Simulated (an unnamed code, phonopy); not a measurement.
## Grüneisen parameters and expansion of NaI (Fm-3m)

Symmetry: Fm-3m, No. 225, cubic system. The conventional cell has a = 6.260 Å, b = 6.260 Å, c = 6.260 Å, α = 90.00°, β = 90.00°, γ = 90.00°. Nearest to Na lie 6 I at 3.13 Å. Nearest to I lie 6 Na at 3.13 Å. Farther neighbours and most contacts between anions are not listed.

* method: DFT LDA, scalar-relativistic, plane waves, PAW
* program: the unnamed code and phonopy 4.10.0
* settings of one run: cutoff 420 eV, 8×8×8 k-mesh, fixed occupations, 4×4×4 q-mesh
* cost: 15 runs, 9.7 min in all on 4 threads of Arm Neoverse V2, shared host (the runs of this entry)
* volume expansion coefficient at 300 K: 137.6 1e-6/K
* isothermal bulk modulus at 300 K: 16.93 GPa
* C_P at 300 K: 26.35 J/mol-atom/K
* Grüneisen parameter at 300 K: 1.827
* mean mode Grüneisen parameter at 300 K: 1.72

Near room temperature NaI expands by 138 × 10⁻⁶/K in volume by LDA, with C_P = 26.4 J/(mol K) per mole of atoms and B_T = 16.9 GPa. The table stops at 300 K because beyond it the fitted volume comes within 1 % of the largest computed cell, where the fit loses its support.

[Hosts, paths, dates, database ids (printed as entryN), source tags and the programs' standing remarks are cut or masked in the printed files.]

[A step with changed settings may run another functional than the one named; its input shows which.]
